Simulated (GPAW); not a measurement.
**How the form of the self-energy moves the gap of ZrSe3 (P2_1/m)**

Wanted: the gap of ZrSe3 (P2_1/m) under several approximations, with cost.

Main program and level: GPAW 26.7.0; LDA and many-body steps on it, plane waves.

This is a report of a sequence of runs, with most program output left out.

**1. The starting structure**

Symmetry: P2_1/m, No. 11, monoclinic system. Conventional cell: a = 5.411 Å, b = 3.749 Å, c = 9.444 Å, α = 90.00°, β = 97.48°, γ = 90.00°. Nearest to Zr lie 8 Se at 2.72 to 2.87 Å. Nearest to Se lie 4 Zr at 2.72 to 2.87 Å. Nearest to Se lie 1 Se at 2.34 Å and 2 Zr at 2.73 Å. Se has 1 Se at 2.34 Å and 2 Zr at 2.74 Å nearest. Farther neighbours and most contacts between anions are not listed.

The cell and positions come from the Crystallography Open Database and are kept as given unless a step says otherwise.

**2. Ground state**

This step: GPAW 26.7.0; DFT, LDA, plane waves, PAW.

The ground-state density comes first.

Contents of run.py:

```python
import json
import numpy as np
from gpaw.mpi import world
from ase import Atoms
from gpaw import GPAW, PW, FermiDirac

atoms = Atoms(['Zr', 'Zr', 'Se', 'Se', 'Se', 'Se', 'Se', 'Se'],
    cell=[[5.4109000000, 0.0000000000, 0.0000000000],
      [0.0000000000, 3.7488000000, 0.0000000000],
      [-1.2294209091, 0.0000000000, 9.3636349901]],
    scaled_positions=[[0.2850000000, 0.2500000000, 0.6560000000],
      [0.7150000000, 0.7500000000, 0.3440000000],
      [0.7620000000, 0.2500000000, 0.5540000000],
      [0.2380000000, 0.7500000000, 0.4460000000],
      [0.4560000000, 0.2500000000, 0.1740000000],
      [0.5440000000, 0.7500000000, 0.8260000000],
      [0.8880000000, 0.2500000000, 0.1690000000],
      [0.1120000000, 0.7500000000, 0.8310000000]],
    pbc=(True, True, True))
calc = GPAW(mode=PW(450),
    xc='LDA',
    kpts={'size': (4, 6, 4), 'gamma': True},
    occupations=FermiDirac(0.001),
    nbands=-10,
    convergence={'density': 1e-6, 'bands': -3},
    maxiter=100,
    txt='gs.txt')
atoms.calc = calc
res = {'energy': atoms.get_potential_energy(), 'forces': atoms.get_forces(), 'stress': atoms.get_stress()}
kpts = calc.get_ibz_k_points()
res['kpts'] = kpts
res['eigenvalues'] = [calc.get_eigenvalues(kpt=k) for k in range(len(kpts))]
res['n_electrons'] = calc.get_number_of_electrons()
calc.write('gs.gpw')

if world.rank == 0:
    with open('result.json', 'w') as f:
        json.dump(res, f, default=lambda x: x.tolist())
```

Launch:

```
$ mpirun -n 8 gpaw python run.py
```

Run time: 83 s. Hardware: 8 MPI ranks of Arm Neoverse V1, shared host; peak memory 1.7 GiB; 10 min of CPU time.

This step gave:

| Item | Value |
| --- | --- |
| total energy | -49.99 eV |
| gap | 0.2904 eV |
| k of the valence top | 0, 0, 0 |
| k of the conduction bottom | 0.5, 0.1667, 0 |
| least direct gap | 0.5805 eV |
| pressure | -2.944 GPa |

The gap is indirect, with the least direct gap 0.29 eV higher.

**3. Empty states on the mesh, 4×4×2 mesh, 318 bands**

The sums over transitions need many empty states on a uniform mesh; this step solves for them.

Contents of run.py:

```python
import json
import numpy as np
from gpaw.mpi import world
from gpaw import GPAW

calc = GPAW('gs.gpw').fixed_density(kpts={'size': (4, 4, 2), 'gamma': True},
    parallel={'domain': 1, 'band': 1},
    txt='nscf.txt')
calc.diagonalize_full_hamiltonian(nbands=318)
calc.write('full.gpw', mode='all')
res = {}
kpts = calc.get_ibz_k_points()
res['kpts'] = kpts
res['eigenvalues'] = [calc.get_eigenvalues(kpt=k) for k in range(len(kpts))]
res['n_electrons'] = calc.get_number_of_electrons()

if world.rank == 0:
    with open('result.json', 'w') as f:
        json.dump(res, f, default=lambda x: x.tolist())
```

Launch:

```
$ mpirun -n 8 gpaw python run.py
```

Wall time 4.4 min (8 MPI ranks); peak memory 13 GiB.

This step gave:

```yaml
gap: 0.3077 eV
k_of_the_valence_top: 0, 0, 0
k_of_the_conduction_bottom: 0.5, 0, 0
least_direct_gap: 0.5848 eV
k_points_computed: 20
lowest_point_of_the_top_converged_band_above_the_valence_top: 66.2552 eV
```

On this mesh the gap is 0.308 eV.

**4. G0W0, Godby-Needs plasmon pole**

G0W0 replaces the xc potential by the self-energy, built once from these orbitals. Only a window of levels is corrected, while the sums run over the empty bands that the input names.

This step: G0W0 with a vertex from the rALDA kernel on LDA, plane waves, PAW.

Contents of run.py:

```python
import json
import numpy as np
from gpaw.mpi import world
from gpaw.response.g0w0 import G0W0

gw = G0W0('full.gpw',
    filename='gw',
    kpts=[0, 1, 14],
    bands=(28, 32),
    ecut=80,
    nbands=308,
    integrate_gamma='WS',
    ppa=True,
    xc='rALDA',
    fxc_mode=None,
    fxc_modes=['GWP', 'GWS', 'GWG'],
    do_GW_too=True)
gw.calculate()
res = {mode: {k: v for k, v in r.items() if k != 'sigma_eskwn'}
       for mode, r in gw.all_results.items()}

if world.rank == 0:
    with open('result.json', 'w') as f:
        json.dump(res, f, default=lambda x: x.tolist())
```

Launch:

```
$ mpirun -n 8 gpaw python run.py
```

It took 39 min on 8 MPI ranks; peak memory 23 GiB; 4.7 h of CPU time.

This step gave:

- gap with the vertex in the polarisability: 0.8726 eV
- gap with the vertex in the self-energy: 0.9806 eV
- gap with the vertex in both: 0.9401 eV
- G0W0 gap on the points computed: 0.9153 eV
- least direct G0W0 gap on the computed points: 1.245 eV
- Z at the valence top: 0.7889
- Z at the conduction bottom: 0.7911
- starting gap on the mesh: 0.3077 eV
- k of the valence top: 0, 0, 0
- k of the conduction bottom: 0.5, 0, 0

The gap on the mesh goes from 0.31 eV to 0.92 eV, a correction of +0.61 eV.

**5. G0W0 with rALDA vertex**

Changes to run.py since step 4:

```diff
@@ -9,4 +9,4 @@
     bands=(28, 32),
-    ecut=80,
-    nbands=308,
+    ecut=48,
+    nbands=143,
     integrate_gamma='WS',
@@ -14,5 +14,3 @@
     xc='rALDA',
-    fxc_mode=None,
-    fxc_modes=['GWP', 'GWS', 'GWG'],
-    do_GW_too=True)
+    fxc_mode='GWG')
 gw.calculate()
```

Launch:

```
$ mpirun -n 8 gpaw python run.py
```

Run time: 9.2 min. Hardware: 8 MPI ranks; peak memory 12 GiB.

This step gave:

```
quasiparticle gap on the points computed              : 0.8804 eV
least direct quasiparticle gap on the computed points : 1.207 eV
Z at the valence top                                  : 0.8003
Z at the conduction bottom                            : 0.8027
starting gap on the mesh                              : 0.3077 eV
k of the valence top                                  : 0, 0, 0
k of the conduction bottom                            : 0.5, 0, 0
```

Against G0W0 in GPAW (4×4×2 mesh, 308 bands, screening to 80 eV, Godby-Needs plasmon pole), the gap moves by −0.035 eV.

**6. Side by side**

Times are wall times on 8 MPI ranks of Arm Neoverse V1, shared host, good to a factor of about two.

| run | mesh | bands | screening cutoff (eV) | DFT gap (eV) | gap on the mesh (eV) | direct (eV) | time |
| --- | --- | --- | --- | --- | --- | --- | --- |
| G0W0, Godby-Needs plasmon pole | 4×4×2 | 308 | 80 | 0.308 | 0.915 | 1.245 | 39 min |
| G0W0 with rALDA vertex | 4×4×2 | 143 | 48 | 0.308 | 0.880 | 1.207 | 9.2 min |

**7. What came out**

| Quantity | Value |
| --- | --- |
| G0W0, Godby-Needs plasmon pole | 0.915 eV |
| G0W0 with rALDA vertex | 0.880 eV |
| known limits | not at the basis limit; no spin-orbit coupling; coarse k mesh |

**Reading.** G0W0 with rALDA vertex: −0.035 eV against G0W0, Godby-Needs plasmon pole, at other bands or cutoff, so not like for like. With the rALDA kernel as a vertex the gap is 0.87 eV (in the polarisability), 0.98 eV (in the self-energy) and 0.94 eV (in both), against 0.92 eV without. Bands and cutoff are finite, so the gap is not at the basis limit. The miss can reach some tenths of an eV and take either sign; the mesh is an error of its own. These stock PAW sets were not made for GW; the filled d or f shell of Se lies in the frozen core, which bears on start and correction. In the G0W0 runs levels were corrected at 3 k points alone, so a gap called «on the mesh» is the least over those, and an edge elsewhere would be missed. The 4×4×2 mesh is coarse for this cell, which bears on the long-range parts of exchange and screening. The many-body steps are scalar-relativistic: spin-orbit coupling is not in them.

[Paths, hosts, dates, memory and timing lines, banners, echoed tables and standing remarks are left out of the program output.]

[Logs are printed without paths, hosts, clocks, repeated set-up lines and the standing remarks that a program may print on its own settings, such as how far it seeks lower states.]

[Runs of the session that timed out or met a known fault of the program may be left out.]

[Hosts, paths, dates, database ids (printed as entryN), source tags and the programs' standing remarks are cut or masked in the printed files.]
